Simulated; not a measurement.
**CsO with a Cs vacancy: unfolded bands**

Aim: the bands of CsO with a Cs vacancy unfolded onto the small cell's zone, to see what the defect does to them. Spin–orbit coupling is left out of the bands throughout.

Calculated with an electronic-structure code; DFT, PBEsol, plane-wave PAW, default files, scalar-relativistic.

## (1) The host crystal

It takes space group Immm (No. 71, orthorhombic). The conventional cell has a = 4.322 Å, b = 6.430 Å, c = 7.517 Å, α = 90.00°, β = 90.00°, γ = 90.00°. Nearest to Cs lie 6 O at 2.97 to 3.08 Å. Nearest to O lie 1 O at 1.54 Å and 6 Cs at 2.97 to 3.08 Å. Farther neighbours and most contacts between anions are not listed.

## (2) The host crystal

The perfect host is the reference for the supercell.

Contents of input.yaml:

```yaml
crystal:
  lattice:
    - [-2.161, 3.215, 3.7585]
    - [2.161, -3.215, 3.7585]
    - [2.161, 3.215, -3.7585]
  atoms:
    - { symbol: Cs, position: [0.25, 0.25, 0.0] }
    - { symbol: Cs, position: [0.75, 0.75, 0.0] }
    - { symbol: O, position: [0.38, 0.0, 0.38] }
    - { symbol: O, position: [0.62, 0.0, 0.62] }
kpoints:
  mp_grid: { grid: [6, 6, 6] }
scf:
  occupations: { method: fermi_dirac, width: 0.02 }
  n_extra_bands: 4
hamiltonian:
  xc: pbesol
  pseudopotentials: { kind: paw }
output:
  forces: true
  stress: true
```

On the command line:

```bash
$ dft run input.yaml --threads 2 --pin off --max-ram 6144MiB --backend cpu --events-out ev --progress --plain --runs-dir out
```

Numbers of over 12 decimals in the logs are rounded to 6 here.

The log of the run:

```text
scf.n_extra_bands = 4 over 15 filled bands (N_el = 30.0): the run solves 19 bands
Engine: dft, aarch64-unknown-linux-gnu
Pseudopotentials: kind: paw
Pseudopotential: Cs, paw, valence charge 9, recommended cutoff 420 eV (normal), Cs.paw
Pseudopotential: O, paw, valence charge 6, recommended cutoff 420 eV (normal), O.paw
Functional definition: PBEsol
  exchange = pbesol_x
  correlation = pbesol_c
Crystal: 4 atoms, lattice volume = 104.450 Å³
Basis set: ecut = 420 eV, 2017 PW (Γ), exchange–correlation on 80×80×80 points (8 copies of the dense FFT grid, shifted against one another)
Bands: 19, of which v1, the nominal top of the filled ones, is band 15 counted from 1 (14 counted from 0)
Symmetry: 8 space group operations
Space group: Immm (ITA 71), of the structure as read, at distance tolerance 4.7e-5 Å
k-points: 46 of 216
Non-local potential: Cs, projectors of the file, l = 0: 3, l = 1: 2, l = 2: 2, l = 3: 2
Non-local potential: O, projectors of the file, l = 0: 2, l = 1: 2, l = 2: 1
PAW form: soft (Blöchl's): semilocal exchange-correlation on the pseudo side does not see the compensation charge
PAW frozen core: Cs, regenerated for the run's functional, and the local potential with it (the file was generated under x = pbe(κ = 0.804, μ = 0.219515), c = pbe(β = 0.066725))
PAW frozen core: O, regenerated for the run's functional, and the local potential with it (the file was generated under x = pbe(κ = 0.804, μ = 0.219515), c = pbe(β = 0.066725))
PAW one-centre angular grid: Cs, 194 points (default); XC on 64 Gauss nodes
PAW one-centre angular grid: O, 110 points (default); XC on 64 Gauss nodes
Initial density: superposition of atomic densities (neutral atoms: chi_scale 0, normalization atom), corrected by the library's trained network
Initial wavefunctions: pseudopotential atomic-orbital guess
Functional: x = pbesol(κ = 0.804, μ = 0.123457), c = pbesol(β = 0.046)
SCF iter   1: F=—  HF=-12292.534766 eV  |F-HF|=—  |Δ(HF+E_count)|=         —  Δρ=1.19e-2  dr2=1.46e-1  ethr=1.77e-3  ⟨swp⟩=6.6  Hψ=5103  notcnv=0
preconditioner: auto → none  [insulator: Δε(μ)=1.552 eV  Ē_g=10.077 eV  σ=0.020 eV  W_gap=1.00  n_scr=16 (ndim 8)  ℏωp=17.8 eV  f_vac=0.085  D(μ)=0.00/eV (n_scr^D=0)  ε∞_Penn≈4.1]
SCF iter   2: F=—  HF=-12292.528507 eV  |F-HF|=—  |Δ(HF+E_count)|=   6.26e-3  Δρ=1.01e-2  dr2=1.07e-1  ethr=4.86e-4  ⟨swp⟩=3.0  Hψ=2120  notcnv=0
SCF iter   3: F=—  HF=-12292.502174 eV  |F-HF|=—  |Δ(HF+E_count)|=   2.63e-2  Δρ=9.95e-4  dr2=6.79e-4  ethr=3.56e-4  ⟨swp⟩=2.2  Hψ=1294  notcnv=0
SCF iter   4: F=—  HF=-12292.502639 eV  |F-HF|=—  |Δ(HF+E_count)|=   4.65e-4  Δρ=2.33e-4  dr2=3.44e-5  ethr=2.26e-6  ⟨swp⟩=2.0  Hψ=2100  notcnv=0
SCF iter   5: F=—  HF=-12292.502668 eV  |F-HF|=—  |Δ(HF+E_count)|=   2.94e-5  Δρ=5.89e-5  dr2=1.53e-6  ethr=1.15e-7  ⟨swp⟩=2.0  Hψ=1372  notcnv=0
SCF iter   6: F=-12292.502671 eV  HF=-12292.502671 eV  |F-HF|=4.54e-8  |Δ(HF+E_count)|=   2.84e-6  Δρ=8.93e-6  dr2=4.45e-8  ethr=3.33e-10  ⟨swp⟩=4.1  Hψ=3131  notcnv=0
SCF 1 converged in 6 iterations: F = -12292.502671 eV  dr2 = 4.45e-8
  greatest PAW one-centre occupation: 0.926 electrons in one spin orbital (limit 2), on the Cs atom at site 1 (counted from 0), in its partial waves of l = 0
SCF converged after 6 iterations
Free energy (F): -12292.502671 eV
Harris-Foulkes:  -12292.502671 eV  (|F-HF|=4.54e-8)
Internal energy: -12292.502671 eV  (E = F + TS)
E sigma→0 (E₀):  -12292.502671 eV
Fermi energy:    7.460446 eV
--- Per-component energies (eV) ---
  E_band       = -87.039561
  E_kinetic    = 631.426750
  E_local      = -1393.515612  (includes V_loc(G=0)·N_el)
  E_nonlocal   = 159.157955
  E_hartree    = 534.586918
  E_xc         = -492.457853
  E_vxc        = -441.090429  (∫ρ·V_xc dr)
  E_paw        = -10269.550300  (= ΣΔE_a)
  E_vpaw       = -112.196218  (= ΣTr[D̂ρ^β])
  E_aug_tail   = 0.004636  (compensation charges beyond the density's cutoff)
  E_ewald      = -1462.514061
  E_core_change = 0.358896  (= ΣΔE_core)
  E_smearing   = -0.000000  (= −TS)
  E_closure    = 0.000000  (closes the sum)
  Σ components = -12292.502671   (vs F -12292.502671, Δ=0.00e0)
--- Forces (eV/Å), atoms counted from 1 ---
  atom   1  Cs     0.00000000     0.00000000     0.22406685
  atom   2  Cs     0.00000000     0.00000000    -0.22406685
  atom   3  O      0.00000000     1.02588384     0.00000000
  atom   4  O      0.00000000    -1.02588384     0.00000000
  max |Σ_I F_I| component: 2.22e-16 eV/Å
--- Stress (GPa, compression-positive) ---
       -1.177889       0.000000       0.000000
        0.000000      -3.004396       0.000000
        0.000000       0.000000      -1.268314
  P = ⅓ Tr σ = -1.8169 GPa (-18.169 kbar)
```

It took 2.8 s on 2 threads of Arm Neoverse V2, shared host; peak memory 0.42 GiB; 4.9 s of CPU time.

The column dr2 measures how far the density is from self-consistency, as an energy; F and HF (Harris–Foulkes) agree once it is small.

This step gave:

```
free energy         : -12292.5027 eV
Fermi energy        : 7.460 eV
gap by band count   : 1.804 eV
symmetry operations : 8
pressure            : -1.817 GPa
```

The largest force, 1.03 eV/Å, shows that the atoms would still move at this level, mesh and basis. At -1.8 GPa the cell is away from the equilibrium volume of this level: left free, it would shrink.

## (3) Relaxation

System of this step: Cs7O8. The cell holds 15 atoms: 7 Cs and 8 O. Cell: a = 5.397 Å, b = 8.154 Å, c = 10.575 Å, α = 111.2°, β = 77.6°, γ = 103.4°. It derives from CsO. How the cell was made: vacancy; removed: Cs. Nearest the centre at fractional (0.562, 0.625, 0.688): O14 at 2.97 Å, O10 at 2.97 Å, O11 at 2.97 Å, O15 at 2.97 Å, O13 at 3.08 Å, Cs1 at 3.76 Å, Cs3 at 3.76 Å, Cs2 at 3.87 Å.

Atoms near a foreign or missing neighbour move off the ideal sites, so they are relaxed first.

Contents of input.yaml:

```yaml
crystal:
  lattice:
    - [-2.161, -3.215, -3.7585]
    - [6.483, 3.215, -3.7585]
    - [2.161, -9.645, 3.7585]
  atoms:
    - { symbol: Cs, position: [0.1875, 0.875, 0.5625] }
    - { symbol: Cs, position: [0.4375, 0.375, 0.3125] }
    - { symbol: Cs, position: [0.9375, 0.375, 0.8125] }
    - { symbol: Cs, position: [0.6875, 0.875, 0.0625] }
    - { symbol: Cs, position: [0.8125, 0.125, 0.4375] }
    - { symbol: Cs, position: [0.3125, 0.125, 0.9375] }
    - { symbol: Cs, position: [0.0625, 0.625, 0.1875] }
    - { symbol: O, position: [0.31, 0.0, 0.31] }
    - { symbol: O, position: [0.56, 0.5, 0.06] }
    - { symbol: O, position: [0.06, 0.5, 0.56], spin: 0.3 }
    - { symbol: O, position: [0.81, 0.0, 0.81], spin: 0.3 }
    - { symbol: O, position: [0.19, 0.0, 0.19] }
    - { symbol: O, position: [0.44, 0.5, 0.94] }
    - { symbol: O, position: [0.94, 0.5, 0.44], spin: 0.3 }
    - { symbol: O, position: [0.69, 0.0, 0.69], spin: 0.3 }
magnetization:
  spin_polarized: true
kpoints:
  mp_grid: { grid: [4, 4, 2] }
scf:
  occupations: { method: fermi_dirac, width: 0.02 }
  n_extra_bands: 13
hamiltonian:
  xc: pbesol
  pseudopotentials: { kind: paw }
output:
  forces: true
relax:
  f_tol: 0.04
  max_steps: 40
```

The log of the run:

```text
Warning: the band count 69 (scf.n_extra_bands) hosts the net moment |M| = 1.2000 μB (N_el = 111) but caps the reachable moment at 2·n_bands − N_el = 27.0000 μB, below the 72 bands that the automatic rule leaves for it — a moment growing past the seed, or the majority channel's smearing tail, pins there with fewer empty majority states than that count leaves; raise or omit scf.n_extra_bands unless the cap is intended
[...]
Crystal: 15 atoms, lattice volume = 417.802 Å³
Basis set: ecut = 420 eV, 8121 PW (Γ), exchange–correlation on 80×120×144 points (8 copies of the dense FFT grid, shifted against one another)
Bands: 69, of which v1, the nominal top of the filled ones, is band 56 counted from 1 (55 counted from 0)
Symmetry: 1 space group operations
[...]
k-points: 20 of 32 (time reversal used)
[...]
Starting moments: Σ|m| = 1.2 μB on 4 of 15 sites
[...]
SCF iter   1: F=—  HF=-43603.901203 eV  |F-HF|=—  |Δ(HF+E_count)|=         —  Δρ=7.95e-2 (↑7.95e-2 ↓7.32e-2)  dr2=1.70e2  dr2_m=9.64e-2  M=0.834 μB ∫|m|=0.938 μB  β_m=0.30  ethr=3.10e-3  ⟨swp⟩=11.1  Hψ=15324  notcnv=0  defer=2
[...]
spin=Collinear: Kerker preconditioning applied to the charge; magnetization (m = ρ↑ − ρ↓) channel mixes plain (no charge-response kernel on spin).
SCF iter   2: F=—  HF=-43585.597561 eV  |F-HF|=—  |Δ(HF+E_count)|=    1.83e1  Δρ=3.30e-2 (↑2.95e-2 ↓3.30e-2)  dr2=1.51e1  dr2_m=2.71e-1  M=0.989 μB ∫|m|=1.113 μB  β_m=0.30  ethr=3.10e-3  ⟨swp⟩=6.6  Hψ=7525  notcnv=0  defer=181
[...]
spin=Collinear: Resta preconditioning applied to the charge; magnetization (m = ρ↑ − ρ↓) channel mixes plain (no charge-response kernel on spin).
SCF iter   3: F=—  HF=-43583.806508 eV  |F-HF|=—  |Δ(HF+E_count)|=    1.79e0  Δρ=3.01e-2 (↑1.95e-2 ↓3.01e-2)  dr2=9.84e0  dr2_m=5.12e-1  M=0.992 μB ∫|m|=1.139 μB  β_m=0.30  ethr=3.10e-3  ⟨swp⟩=6.1  Hψ=7161  notcnv=0  defer=265
[...]
SCF iter   5: F=—  HF=-43581.706862 eV  |F-HF|=—  |Δ(HF+E_count)|=   7.37e-1  Δρ=1.14e-2 (↑4.80e-3 ↓1.14e-2)  dr2=1.31e0  dr2_m=7.19e-2  M=0.733 μB ∫|m|=0.831 μB  β_m=0.30  ethr=2.47e-3  ⟨swp⟩=6.3  Hψ=6363  notcnv=0  defer=244
[...]
spin-set hold released at iteration 5 (site moments contracting): the magnetisation degrees of freedom join the quasi-Newton model from the next iteration; the mixer history was flushed
SCF iter   6: F=—  HF=-43581.887762 eV  |F-HF|=—  |Δ(HF+E_count)|=   1.81e-1  Δρ=1.94e-2 (↑4.36e-3 ↓1.94e-2)  dr2=3.36e0  dr2_m=3.27e-1  M=1.000 μB ∫|m|=1.126 μB  β_m=0.17  ethr=1.18e-3  ⟨swp⟩=5.5  Hψ=4309  notcnv=0  defer=242  recentre
[...]
SCF iter  20: F=-43581.693377 eV  HF=-43581.693376 eV  |F-HF|=1.26e-6  |Δ(HF+E_count)|=   3.85e-6  Δρ=1.06e-5 (↑6.62e-6 ↓1.06e-5)  dr2=9.50e-7  dr2_m=1.43e-7  M=0.988 μB ∫|m|=1.069 μB  ethr=8.27e-9  ⟨swp⟩=3.0  Hψ=5806  notcnv=0
SCF 1 converged in 20 iterations: F = -43581.693377 eV  dr2 = 9.50e-7
[...]
relax step   1: F+E_penalty+E_count = -43581.69337724 eV  Δ(F+E_penalty+E_count) = +0.000e0 eV  max|allowed force component| = 2.684e0 eV/Å  Δτ_max = 0.0000 Å  (20 SCF iters, dr2 threshold 4.00e-5 eV, accepted)
[...]
Starting moments: Σ|m| = 1.2 μB on 4 of 15 sites; this step starts from the density that it was given
[...]
SCF iter   1: F=—  HF=-43582.723874 eV  |F-HF|=—  |Δ(HF+E_count)|=         —  Δρ=1.97e-2 (↑1.34e-2 ↓1.97e-2)  dr2=4.41e0  dr2_m=1.67e-1  M=0.599 μB ∫|m|=0.756 μB  β_m=0.30  ethr=3.10e-3  ⟨swp⟩=7.9  Hψ=10761  notcnv=0  defer=89
[...]
SCF iter  17: F=-43582.255461 eV  HF=-43582.255461 eV  |F-HF|=4.64e-7  |Δ(HF+E_count)|=   1.61e-7  Δρ=1.35e-5 (↑6.30e-6 ↓1.35e-5)  dr2=7.58e-7  dr2_m=2.26e-7  M=0.979 μB ∫|m|=1.056 μB  ethr=1.91e-9  ⟨swp⟩=1.0  Hψ=6548  notcnv=0
SCF 2 converged in 17 iterations: F = -43582.255461 eV  dr2 = 7.58e-7
relax step   2: F+E_penalty+E_count = -43582.25546083 eV  Δ(F+E_penalty+E_count) = -5.621e-1 eV  max|allowed force component| = 1.481e0 eV/Å  Δτ_max = 0.1949 Å  (17 SCF iters, dr2 threshold 1.00e-4 eV, accepted)
iter 1 solved again at ethr=3.06e-3 eV; its pass at ethr=3.10e-3 eV (dr2=3.39e0 eV) is discarded
[...]
SCF iter  15: F=-43582.497528 eV  HF=-43582.497528 eV  |F-HF|=7.94e-7  |Δ(HF+E_count)|=   1.79e-7  Δρ=1.85e-5 (↑4.89e-6 ↓1.85e-5)  dr2=1.44e-6  dr2_m=4.06e-7  M=0.977 μB ∫|m|=1.055 μB  ethr=1.89e-8  ⟨swp⟩=2.0  Hψ=5710  notcnv=0
SCF 3 converged in 15 iterations: F = -43582.497528 eV  dr2 = 1.44e-6
relax step   3: F+E_penalty+E_count = -43582.49752757 eV  Δ(F+E_penalty+E_count) = -2.421e-1 eV  max|allowed force component| = 4.477e-1 eV/Å  Δτ_max = 0.1934 Å  (15 SCF iters, dr2 threshold 1.00e-4 eV, accepted)
[...]
relax step   4: F+E_penalty+E_count = -43582.52984947 eV  Δ(F+E_penalty+E_count) = -3.232e-2 eV  max|allowed force component| = 1.448e-1 eV/Å  Δτ_max = 0.2000 Å  (18 SCF iters, dr2 threshold 1.83e-5 eV, accepted)
[...]
relax step   5: F+E_penalty+E_count = -43582.53703433 eV  Δ(F+E_penalty+E_count) = -7.185e-3 eV  max|allowed force component| = 8.055e-2 eV/Å  Δτ_max = 0.0781 Å  (14 SCF iters, dr2 threshold 1.92e-6 eV, accepted)
SCF iter   1: F=—  HF=-43582.542830 eV  |F-HF|=—  |Δ(HF+E_count)|=         —  Δρ=2.13e-3 (↑1.92e-3 ↓2.13e-3)  dr2=3.37e-2  dr2_m=1.97e-3  M=0.982 μB ∫|m|=1.059 μB  β_m=0.30  ethr=3.60e-4  ⟨swp⟩=3.1  Hψ=4553  notcnv=0  defer=311
[...]
SCF iter  19: F=-43582.539100 eV  HF=-43582.539100 eV  |F-HF|=5.82e-10  |Δ(HF+E_count)|=  2.04e-10  Δρ=4.31e-7 (↑2.17e-7 ↓4.31e-7)  dr2=8.45e-10  dr2_m=3.07e-10  M=0.982 μB ∫|m|=1.058 μB  ethr=1.63e-12  ⟨swp⟩=1.0  Hψ=7404  notcnv=0
SCF 6 converged in 19 iterations: F = -43582.539100 eV  dr2 = 8.45e-10
relax step   6: F+E_penalty+E_count = -43582.53909968 eV  Δ(F+E_penalty+E_count) = -2.065e-3 eV  max|allowed force component| = 1.101e-2 eV/Å  Δτ_max = 0.0208 Å  (19 SCF iters, accepted)
SCF converged after 19 iterations
Magnetization: 0.9819 μB (55.9909 up, 55.0091 down)
Absolute magnetization: 1.0584 μB (∫|ρ↑−ρ↓|, with the PAW one-centre terms)
[...]
Per-site moments (μB) at R_I (Å): [(-0.000115342, 1.159740), (0.00526072, 1.185111), (0.00242855, 1.193345), (0.00195615, 1.172977), (0.00131789, 1.174660), (0.00225233, 1.158749), (0.002458, 1.179730), (0.045566, 0.602730), (0.055035, 0.601097), (0.114146, 0.585872), (0.110953, 0.589076), (0.048010, 0.602730), (0.051491, 0.601097), (0.121281, 0.585872), (0.108424, 0.589076)]
Free energy (F): -43582.539100 eV
[...]
Internal energy: -43582.526145 eV  (E = F + TS)
E sigma→0 (E₀):  -43582.532622 eV
Entropy (-TS):   -0.012955 eV (-0.864 meV/atom)
Fermi energy:    5.386002 eV
[...]
--- Forces (eV/Å), atoms counted from 1 ---
  atom   1  Cs     0.00419317    -0.00463012     0.00158478
  atom   2  Cs    -0.00032828    -0.00296331    -0.00094765
  atom   3  Cs     0.00446248     0.00136017    -0.00063409
  atom   4  Cs    -0.00188431     0.00144606    -0.00279977
  atom   5  Cs     0.00197183    -0.00314749     0.00129566
  atom   6  Cs    -0.00877659     0.00365903    -0.00088003
  atom   7  Cs    -0.00105915     0.00438158     0.00047908
  atom   8  O      0.00042568     0.00016922    -0.00021191
  atom   9  O      0.00275656     0.00527712    -0.00175862
  atom  10  O     -0.00432738     0.00444988    -0.00051831
  atom  11  O     -0.00102714    -0.00630037    -0.00046027
  atom  12  O      0.00254500     0.00013629     0.00559226
  atom  13  O      0.00304421    -0.01101201    -0.00098489
  atom  14  O     -0.00008654     0.00170437     0.00160192
  atom  15  O     -0.00190319     0.00546017    -0.00135941
  max |Σ_I F_I| component: 9.41e-6 eV/Å
--- Relaxed structure (6 steps of the walk, 6 accepted, 0 SCFs on fresh bases) ---
  F+E_penalty+E_count = -43582.53909968 eV   max|allowed force component| = 1.101e-2 eV/Å
  atoms:
    - { symbol: Cs, position: [0.131447, 0.832678, 0.584226] }
    - { symbol: Cs, position: [0.430555, 0.363240, 0.322780] }
    - { symbol: Cs, position: [0.954554, 0.416591, 0.805298] }
    - { symbol: Cs, position: [0.678989, 0.872003, 0.051606] }
    - { symbol: Cs, position: [0.798475, 0.096694, 0.432123] }
    - { symbol: Cs, position: [0.336780, 0.145973, 0.936311] }
    - { symbol: Cs, position: [0.069495, 0.622852, 0.188021] }
    - { symbol: O, position: [0.311071, -0.00831968, 0.300579] }
    - { symbol: O, position: [0.573216, 0.511534, 0.064911] }
    - { symbol: O, position: [0.012967, 0.463946, 0.541594] }
    - { symbol: O, position: [0.838515, 0.047430, 0.815417] }
    - { symbol: O, position: [0.190204, -0.00762378, 0.189673] }
    - { symbol: O, position: [0.446660, 0.507251, 0.954802] }
    - { symbol: O, position: [0.935413, 0.471385, 0.423894] }
    - { symbol: O, position: [0.729161, 0.039366, 0.701266] }
```

Wall time 7.1 min (2 threads); peak memory 1.2 GiB; 14 min of CPU time.

The steps of the relaxation:

| step | energy less that of the first step (eV) | largest force component (eV/Å) |
| --- | --- | --- |
| 1 | 0.0000 | 2.6840 |
| 2 | -0.5621 | 1.4812 |
| 3 | -0.8042 | 0.4477 |
| 4 | -0.8365 | 0.1448 |
| 5 | -0.8437 | 0.0806 |
| 6 | -0.8457 | 0.0110 |

The atoms that moved most (Å):

| atom | dx | dy | dz | length |
| --- | --- | --- | --- | --- |
| Cs1 | -0.106 | -0.165 | 0.451 | 0.492 |
| O11 | 0.258 | 0.009 | -0.265 | 0.370 |
| O10 | -0.172 | 0.213 | 0.243 | 0.366 |
| Cs3 | 0.217 | 0.148 | -0.247 | 0.361 |
| O15 | 0.195 | -0.108 | -0.253 | 0.337 |
| O14 | -0.210 | 0.078 | 0.064 | 0.233 |
| Cs5 | -0.165 | 0.006 | 0.139 | 0.216 |
| Cs6 | 0.081 | 0.001 | -0.175 | 0.192 |

The relaxed structure:

```cif
data_structure
_symmetry_space_group_name_H-M 'P 1'
_symmetry_Int_Tables_number 1
_cell_length_a 5.3975
_cell_length_b 8.1543
_cell_length_c 10.5746
_cell_angle_alpha 111.159
_cell_angle_beta 77.645
_cell_angle_gamma 103.427
_cell_volume 417.80
loop_
_atom_site_label
_atom_site_type_symbol
_atom_site_fract_x
_atom_site_fract_y
_atom_site_fract_z
_atom_site_occupancy
Cs1 Cs 0.13145 0.83268 0.58423 1
Cs2 Cs 0.43055 0.36324 0.32278 1
Cs3 Cs 0.95455 0.41659 0.80530 1
Cs4 Cs 0.67899 0.87200 0.05161 1
Cs5 Cs 0.79847 0.09669 0.43212 1
Cs6 Cs 0.33678 0.14597 0.93631 1
Cs7 Cs 0.06949 0.62285 0.18802 1
O8 O 0.31107 0.99168 0.30058 1
O9 O 0.57322 0.51153 0.06491 1
O10 O 0.01297 0.46395 0.54159 1
O11 O 0.83851 0.04743 0.81542 1
O12 O 0.19020 0.99238 0.18967 1
O13 O 0.44666 0.50725 0.95480 1
O14 O 0.93541 0.47138 0.42389 1
O15 O 0.72916 0.03937 0.70127 1
```

This step gave:

```yaml
free_energy: -43582.5391 eV
energy_at_zero_smearing: -43582.5326 eV
smearing_term_ts: 0.01296 eV
fermi_energy: 5.386 eV
magnetization: 0.9819 μB
absolute_magnetization: 1.058 μB
symmetry_operations: 1
```

The relaxation ends 56 meV an atom lower, with a largest force component of 0.011 eV/Å.

(Continued in part 2 of 3.)

[Logs are printed without paths, hosts, clocks, repeated set-up lines and the standing remarks that a program may print on its own settings, such as how far it seeks lower states.]

[Hosts, paths, dates, database ids (printed as entryN), source tags and the programs' standing remarks are cut or masked in the printed files.]

[Maps of the electrostatic potential energy from the program leave out the sawtooth potential of an applied field or a dipole correction, so their vacuum need not be flat; work functions include it.]
